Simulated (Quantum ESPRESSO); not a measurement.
# Grüneisen parameters and expansion of ZrO2 (P2_1/c), part 2 of 8

Wanted: mode Grüneisen parameters of ZrO2 and a free-energy fit over volumes.

Quantum ESPRESSO 7.5; DFT PBE, scalar-relativistic, plane waves, GBRV ultrasoft pseudopotentials.

So far. Step 2 (A first coarse run): The start is under 4.9 GPa at this level and looks like an insulator or semiconductor on this mesh.

**3. Finding the static equilibrium**

The vibrations must be taken about the equilibrium of this functional, not about the starting cell, so the structure is relaxed.

relax.in reads:

```
 &control
    calculation='vc-relax',
    prefix='x',
    outdir='./tmp',
    pseudo_dir='./pseudo',
    tprnfor=.true.,
    tstress=.true.,
    forc_conv_thr=2.0d-05,
    etot_conv_thr=1.0d-07,
    nstep=40,
 /
 &system
    ibrav=0,
    nat=12,
    ntyp=2,
    ecutwfc=45.0,
    ecutrho=270.0,
    occupations='fixed',
    nbnd=50,
 /
 &electrons
    conv_thr=1.0d-11,
    mixing_beta=0.7,
    electron_maxstep=100,
 /
 &ions
 /
 &cell
    press_conv_thr=0.1,
 /
ATOMIC_SPECIES
 Zr     91.2240  Zr.upf
 O      15.9990  O.upf
CELL_PARAMETERS angstrom
     5.148700000    0.000000000    0.000000000
     0.000000000    5.202300000    0.000000000
    -0.847761804    0.000000000    5.255158754
ATOMIC_POSITIONS crystal
 Zr     0.276200000   0.039700000   0.209000000
 Zr     0.723800000   0.539700000   0.291000000
 Zr     0.723800000   0.960300000   0.791000000
 Zr     0.276200000   0.460300000   0.709000000
 O      0.449000000   0.755900000   0.479200000
 O      0.551000000   0.255900000   0.020800000
 O      0.551000000   0.244100000   0.520800000
 O      0.449000000   0.744100000   0.979200000
 O      0.069400000   0.331500000   0.346300000
 O      0.930600000   0.831500000   0.153700000
 O      0.930600000   0.668500000   0.653700000
 O      0.069400000   0.168500000   0.846300000
K_POINTS automatic
 4 4 4 0 0 0
```

On the command line:

```bash
OMP_NUM_THREADS=1 mpirun -n 8 pw.x -nk 8 -in relax.in > relax.out
```

Log:

```text
[banner, memory and clock lines left out]
Program PWSCF v.7.5

     Message from routine setup:
     using ibrav=0 with symmetry is DISCOURAGED, use correct ibrav instead

     G-vector sticks info

     bravais-lattice index     =            0
     lattice parameter (alat)  =       9.7296  a.u.
     unit-cell volume          =     949.8946 (a.u.)^3
     number of atoms/cell      =           12
     number of atomic types    =            2
     number of electrons       =        96.00
     number of Kohn-Sham states=           50
     kinetic-energy cutoff     =      45.0000  Ry
     charge density cutoff     =     270.0000  Ry
     scf convergence threshold =      1.0E-11
     mixing beta               =       0.7000
     number of iterations used =            8  plain     mixing
     energy convergence thresh.=      1.0E-07
     force convergence thresh. =      2.0E-05
     press convergence thresh. =      1.0E-01
     Exchange-correlation= SLA  PW   PBE  PBE
                           (   1   4   3   4   0   0   0)
     nstep                     =           40

     celldm(1)=   9.729633  celldm(2)=   0.000000  celldm(3)=   0.000000
     celldm(4)=   0.000000  celldm(5)=   0.000000  celldm(6)=   0.000000

     crystal axes: (cart. coord. in units of alat)
               a(1) = (   1.000000   0.000000   0.000000 )
               a(2) = (   0.000000   1.010410   0.000000 )
               a(3) = (  -0.164656   0.000000   1.020677 )

     reciprocal axes: (cart. coord. in units 2 pi/alat)
               b(1) = (  1.000000 -0.000000  0.161320 )
               b(2) = (  0.000000  0.989697 -0.000000 )
               b(3) = (  0.000000  0.000000  0.979742 )

     PseudoPot. # 1 for Zr read from file:
     ./pseudo/Zr.upf
     Pseudo is Ultrasoft + core correction, Zval = 12.0
     Using radial grid of  887 points,  6 beta functions with:
                l(1) =   0
                l(2) =   0
                l(3) =   1
                l(4) =   1
                l(5) =   2
                l(6) =   2
     Q(r) pseudized with  6 coefficients,  rinner =    1.200   1.200   1.200
                                                       1.200   1.200

     PseudoPot. # 2 for O  read from file:
     ./pseudo/O.upf
     Pseudo is Ultrasoft + core correction, Zval =  6.0
     Using radial grid of  737 points,  5 beta functions with:
                l(1) =   0
                l(2) =   0
                l(3) =   1
                l(4) =   1
                l(5) =   2
     Q(r) pseudized with  8 coefficients,  rinner =    0.900   0.900   0.900
                                                       0.900   0.900

     atomic species   valence    mass     pseudopotential
     Zr               12.00    91.22400     Zr( 1.00)
     O                 6.00    15.99900     O ( 1.00)

      4 Sym. Ops., with inversion, found ( 2 have fractional translation)

   Cartesian axes

     site n.     atom                  positions (alat units)
         1        Zr     tau(   1) = (   0.2417870   0.0401133   0.2133215  )
         2        Zr     tau(   2) = (   0.6758852   0.5453185   0.2970170  )
         3        Zr     tau(   3) = (   0.5935575   0.9702971   0.8073554  )
         4        Zr     tau(   4) = (   0.1594592   0.4650919   0.7236599  )
         5        O      tau(   5) = (   0.3700971   0.7637692   0.4891083  )
         6        O      tau(   6) = (   0.5475752   0.2585640   0.0212301  )
         7        O      tau(   7) = (   0.4652474   0.2466412   0.5315685  )
         8        O      tau(   8) = (   0.2877693   0.7518464   0.9994467  )
         9        O      tau(   9) = (   0.0123798   0.3349510   0.3534604  )
        10        O      tau(  10) = (   0.9052924   0.8401562   0.1568780  )
        11        O      tau(  11) = (   0.8229647   0.6754593   0.6672164  )
        12        O      tau(  12) = (  -0.0699480   0.1702542   0.8637988  )

     number of k points=    30
                       cart. coord. in units 2pi/alat
        k(    1) = (   0.0000000   0.0000000   0.0000000), wk =   0.0312500
        k(    2) = (   0.0000000   0.0000000   0.2449355), wk =   0.0625000
        k(    3) = (   0.0000000   0.0000000  -0.4898710), wk =   0.0312500
        k(    4) = (   0.0000000   0.2474242   0.0000000), wk =   0.0625000
        k(    5) = (   0.0000000   0.2474242   0.2449355), wk =   0.1250000
        k(    6) = (   0.0000000   0.2474242  -0.4898710), wk =   0.0625000
        k(    7) = (   0.0000000  -0.4948484   0.0000000), wk =   0.0312500
        k(    8) = (   0.0000000  -0.4948484   0.2449355), wk =   0.0625000
        k(    9) = (   0.0000000  -0.4948484  -0.4898710), wk =   0.0312500
        k(   10) = (   0.2500000   0.0000000   0.0403300), wk =   0.0625000
        k(   11) = (   0.2500000   0.0000000   0.2852655), wk =   0.0625000
        k(   12) = (   0.2500000   0.0000000  -0.4495410), wk =   0.0625000
        k(   13) = (   0.2500000   0.0000000  -0.2046055), wk =   0.0625000
        k(   14) = (   0.2500000   0.2474242   0.0403300), wk =   0.1250000
        k(   15) = (   0.2500000   0.2474242   0.2852655), wk =   0.1250000
        k(   16) = (   0.2500000   0.2474242  -0.4495410), wk =   0.1250000
[...]
Dense  grid:    71151 G-vectors     FFT dimensions: (  54,  54,  54)

     Smooth grid:    38777 G-vectors     FFT dimensions: (  45,  48,  48)

     Check: negative core charge=   -0.000003

     Initial potential from superposition of free atoms

     starting charge      95.9914, renormalised to      96.0000

     negative rho (up, down):  2.390E-01 0.000E+00
     Starting wfcs are   84 randomized atomic wfcs

     per-process dynamical memory:    83.5 Mb

     Self-consistent Calculation

     iteration #  1     ecut=    45.00 Ry     beta= 0.70
     Davidson diagonalization with overlap
     ethr =  1.00E-02,  avg # of iterations =  2.0

     negative rho (up, down):  2.505E-01 0.000E+00

     total energy              =    -654.58292293 Ry
     estimated scf accuracy    <       4.53008216 Ry

     iteration #  2     ecut=    45.00 Ry     beta= 0.70
     Davidson diagonalization with overlap
     ethr =  4.72E-03,  avg # of iterations =  5.2

     negative rho (up, down):  2.494E-01 0.000E+00

     total energy              =    -654.10513742 Ry
     estimated scf accuracy    <      13.07997488 Ry

     iteration #  3     ecut=    45.00 Ry     beta= 0.70
     Davidson diagonalization with overlap
     ethr =  4.72E-03,  avg # of iterations =  3.1

     negative rho (up, down):  2.503E-01 0.000E+00

     total energy              =    -656.82072518 Ry
     estimated scf accuracy    <       0.25445086 Ry

[...]
Check: negative core charge=   -0.000003

     Initial potential from superposition of free atoms

     starting charge      95.9914, renormalised to      96.0000

[...]
Starting wfcs are   84 randomized atomic wfcs

     per-process dynamical memory:    85.6 Mb

     Self-consistent Calculation

[...]
total energy              =    -656.87288675 Ry
[...]
iteration # 13     ecut=    45.00 Ry     beta= 0.70
     Davidson diagonalization with overlap
     ethr =  4.74E-11,  avg # of iterations =  4.1

[...]
total energy              =    -656.87288677 Ry
     estimated scf accuracy    <       0.00000002 Ry

     iteration # 14     ecut=    45.00 Ry     beta= 0.70
     Davidson diagonalization with overlap
     ethr =  1.93E-11,  avg # of iterations =  2.0

[...]
total energy              =    -656.87288678 Ry
     estimated scf accuracy    <          2.0E-09 Ry

     iteration # 15     ecut=    45.00 Ry     beta= 0.70
     Davidson diagonalization with overlap
     ethr =  2.13E-12,  avg # of iterations =  4.1

     negative rho (up, down):  2.623E-01 0.000E+00

     total energy              =    -656.87288678 Ry
     estimated scf accuracy    <          7.6E-10 Ry

     iteration # 16     ecut=    45.00 Ry     beta= 0.70
     Davidson diagonalization with overlap
     ethr =  7.96E-13,  avg # of iterations =  2.0

     negative rho (up, down):  2.623E-01 0.000E+00

     total energy              =    -656.87288678 Ry
     estimated scf accuracy    <          6.1E-11 Ry

     iteration # 17     ecut=    45.00 Ry     beta= 0.70
     Davidson diagonalization with overlap
     ethr =  1.00E-13,  avg # of iterations =  3.7

     negative rho (up, down):  2.623E-01 0.000E+00

     total energy              =    -656.87288678 Ry
     estimated scf accuracy    <          1.8E-12 Ry

     iteration # 18     ecut=    45.00 Ry     beta= 0.70
     Davidson diagonalization with overlap
     ethr =  1.00E-13,  avg # of iterations =  1.0

     negative rho (up, down):  2.623E-01 0.000E+00

     total energy              =    -656.87288678 Ry
     estimated scf accuracy    <          1.6E-12 Ry

     iteration # 19     ecut=    45.00 Ry     beta= 0.70
     Davidson diagonalization with overlap
     ethr =  1.00E-13,  avg # of iterations =  1.0

     negative rho (up, down):  2.623E-01 0.000E+00

     total energy              =    -656.87288678 Ry
     estimated scf accuracy    <          4.9E-13 Ry

     iteration # 20     ecut=    45.00 Ry     beta= 0.70
     Davidson diagonalization with overlap
     ethr =  1.00E-13,  avg # of iterations =  1.0

     negative rho (up, down):  2.623E-01 0.000E+00

     End of self-consistent calculation

          k = 0.0000 0.0000 0.0000 (  4983 PWs)   bands (ev):

[...]
k = 0.0012 0.0000 0.2428 (  4967 PWs)   bands (ev):

[...]
k =-0.0023 0.0000-0.4855 (  4976 PWs)   bands (ev):

[...]
k = 0.0000 0.2455 0.0000 (  4975 PWs)   bands (ev):

[...]
k = 0.0012 0.2455 0.2428 (  4967 PWs)   bands (ev):

[...]
k =-0.0023 0.2455-0.4855 (  4974 PWs)   bands (ev):

[...]
k = 0.0000-0.4911 0.0000 (  4970 PWs)   bands (ev):

[...]
k = 0.0012-0.4911 0.2428 (  4964 PWs)   bands (ev):

[...]
k =-0.0023-0.4911-0.4855 (  4980 PWs)   bands (ev):

[...]
k = 0.2482 0.0000 0.0411 (  4963 PWs)   bands (ev):

[...]
k = 0.2494 0.0000 0.2839 (  4971 PWs)   bands (ev):

[...]
k = 0.2459 0.0000-0.4444 (  4979 PWs)   bands (ev):

[...]
k = 0.2471 0.0000-0.2016 (  4982 PWs)   bands (ev):

[...]
k = 0.2482 0.2455 0.0411 (  4967 PWs)   bands (ev):

[...]
k = 0.2494 0.2455 0.2839 (  4979 PWs)   bands (ev):

[...]
k = 0.2459 0.2455-0.4444 (  4964 PWs)   bands (ev):

[...]
k = 0.2471 0.2455-0.2016 (  4966 PWs)   bands (ev):

[...]
k = 0.2482-0.4911 0.0411 (  4954 PWs)   bands (ev):

[...]
k = 0.2494-0.4911 0.2839 (  4950 PWs)   bands (ev):

[...]
k = 0.2459-0.4911-0.4444 (  4954 PWs)   bands (ev):

[...]
k = 0.2471-0.4911-0.2016 (  4944 PWs)   bands (ev):

[...]
k =-0.4964 0.0000-0.0823 (  4958 PWs)   bands (ev):

[...]
k =-0.4953 0.0000 0.1605 (  4952 PWs)   bands (ev):

[...]
13.9181  14.3572

          k =-0.4987 0.0000-0.5678 (  4978 PWs)   bands (ev):

[...]
14.0424  14.0424

          k =-0.4964 0.2455-0.0823 (  4958 PWs)   bands (ev):

[...]
14.1305  14.3770

          k =-0.4953 0.2455 0.1605 (  4953 PWs)   bands (ev):

[...]
14.0481  14.4777

          k =-0.4987 0.2455-0.5678 (  4964 PWs)   bands (ev):

[...]
14.0950  14.0950

          k =-0.4964-0.4911-0.0823 (  4956 PWs)   bands (ev):

[...]
14.4527  14.4527

          k =-0.4953-0.4911 0.1605 (  4938 PWs)   bands (ev):

[...]
7.5520   7.5520   7.7448   7.7448   7.9135   7.9135   8.4958   8.4958
     8.7501   8.7501   9.0010   9.0010   9.2220   9.2220   9.5557   9.5557
    14.3453  14.3453

          k =-0.4987-0.4911-0.5678 (  4936 PWs)   bands (ev):

   -37.3634 -37.3634 -37.3473 -37.3473 -15.9377 -15.9377 -15.8916 -15.8916
   -15.4340 -15.4340 -15.3573 -15.3573 -15.3420 -15.3420 -15.2752 -15.2752
    -6.5593  -6.5593  -6.3225  -6.3225  -5.3969  -5.3969  -5.3047  -5.3047
     6.0824   6.0824   6.3386   6.3386   6.5189   6.5189   6.8672   6.8672
     7.5942   7.5942   7.6369   7.6369   8.0408   8.0408   8.1736   8.1736
     8.7499   8.7499   9.0464   9.0464   9.2567   9.2567   9.5491   9.5491
    14.2373  14.2373

     highest occupied, lowest unoccupied level (ev):    10.2226   13.8735

!    total energy              =    -656.87288678 Ry
     estimated scf accuracy    <          8.3E-14 Ry

     The total energy is the sum of the following terms:
     one-electron contribution =    -139.72446277 Ry
     hartree contribution      =     125.37526808 Ry
     xc contribution           =    -130.14513328 Ry
     ewald contribution        =    -512.37855880 Ry

     convergence has been achieved in  20 iterations

     negative rho (up, down):  2.623E-01 0.000E+00

     Forces acting on atoms (cartesian axes, Ry/au):

[...]
atom    5 type  2   force =     0.00000961   -0.00001123    0.00000444
     atom    6 type  2   force =    -0.00000961   -0.00001123   -0.00000444
     atom    7 type  2   force =    -0.00000961    0.00001123   -0.00000444
     atom    8 type  2   force =     0.00000961    0.00001123    0.00000444
     atom    9 type  2   force =    -0.00001313    0.00000936   -0.00000341
     atom   10 type  2   force =     0.00001313    0.00000936    0.00000341
     atom   11 type  2   force =     0.00001313   -0.00000936    0.00000341
     atom   12 type  2   force =    -0.00001313   -0.00000936   -0.00000341

     Total force =     0.000050     Total SCF correction =     0.000000

     Computing stress (Cartesian axis) and pressure

     negative rho (up, down):  2.623E-01 0.000E+00
          total   stress  (Ry/bohr**3)                   (kbar)     P=       -0.28
  -0.00000186   0.00000000   0.00000038           -0.27        0.00        0.06
   0.00000000  -0.00000186   0.00000000            0.00       -0.27        0.00
   0.00000038   0.00000000  -0.00000193            0.06        0.00       -0.28

     XML data file, charge density, pseudopotentials, collected wavefunctions
```

The job ended after 14 min (8 MPI ranks of Arm Neoverse V1, shared host).

The steps of the relaxation (22 of 28):

```
step  energy less that of the first step (eV)  largest force (eV/Å)  volume (Å³)
   1                                   0.0000                0.1398       140.76
   2                                  -0.0476                0.1833       144.34
   4                                  -0.0555                0.0928       143.76
   5                                  -0.0579                0.0673       143.80
   6                                  -0.0589                0.0375       143.96
   7                                  -0.0591                0.0268       144.05
   9                                  -0.0594                0.0162       144.09
  10                                  -0.0595                0.0171       144.09
  11                                  -0.0596                0.0207       144.09
  13                                  -0.0599                0.0154       144.14
  14                                  -0.0600                0.0166       144.18
  15                                  -0.0601                0.0212       144.22
  16                                  -0.0603                0.0250       144.26
  18                                  -0.0606                0.0148       144.28
  19                                  -0.0606                0.0066       144.26
  20                                  -0.0607                0.0054       144.25
  22                                  -0.0607                0.0049       144.25
  23                                  -0.0607                0.0029       144.26
  24                                  -0.0607                0.0018       144.27
  25                                  -0.0607                0.0015       144.27
  27                                  -0.0607                0.0005       144.27
  28                                  -0.0631                0.0004       144.27
```

```
     cell as run  before  after  change
           a (Å)   5.149  5.190  +0.8 %
           b (Å)   5.202  5.242  +0.8 %
           c (Å)   5.323  5.379  +1.0 %
           β (°)   99.16  99.69  +0.5 %
volume (Å³/atom)   11.73  12.02  +2.5 %
```

The atoms that moved most (Å, as changes of fractional coordinates times the final cell):

```
atom      dx      dy      dz  length
 O10   0.026  -0.027  -0.020   0.042
  O9  -0.026  -0.027   0.020   0.042
 O11   0.026   0.027  -0.020   0.042
 O12  -0.026   0.027   0.020   0.042
  O6  -0.013   0.004   0.020   0.024
  O5   0.013   0.004  -0.020   0.024
  O7  -0.013  -0.004   0.020   0.024
  O8   0.013  -0.004  -0.020   0.024
```

Final coordinates:

```cif
data_structure
_symmetry_space_group_name_H-M 'P 1'
_symmetry_Int_Tables_number 1
_cell_length_a 5.1901
_cell_length_b 5.2424
_cell_length_c 5.3789
_cell_angle_alpha 90.000
_cell_angle_beta 99.685
_cell_angle_gamma 90.000
_cell_volume 144.27
loop_
_atom_site_label
_atom_site_type_symbol
_atom_site_fract_x
_atom_site_fract_y
_atom_site_fract_z
_atom_site_occupancy
Zr1 Zr 0.27579 0.04380 0.21001 1
Zr2 Zr 0.72421 0.54380 0.28999 1
Zr3 Zr 0.72421 0.95620 0.78999 1
Zr4 Zr 0.27579 0.45620 0.71001 1
O5 O 0.45094 0.75675 0.47551 1
O6 O 0.54906 0.25675 0.02449 1
O7 O 0.54906 0.24325 0.52449 1
O8 O 0.45094 0.74325 0.97551 1
O9 O 0.06500 0.32635 0.34998 1
O10 O 0.93500 0.82635 0.15002 1
O11 O 0.93500 0.67365 0.65002 1
O12 O 0.06500 0.17365 0.84998 1
```

This step gave:

* volume per atom: 12.02 Å³
* pressure: -0.02733 GPa
* gap on the k-mesh: 3.651 eV

After the last step pw.x solved the final cell once more on a basis chosen for it, which moves the energy without moving the atoms.

(Part 2 of 8 ends here.)

[Logs are printed without paths, hosts, clocks, repeated set-up lines and the standing remarks that a program may print on its own settings, such as how far it seeks lower states.]

[Hosts, paths, dates, database ids (printed as entryN), source tags and the programs' standing remarks are cut or masked in the printed files.]

[A step with changed settings may run another functional than the one named; its input shows which.]

[Of the runs on displaced cells, only some may be shown.]
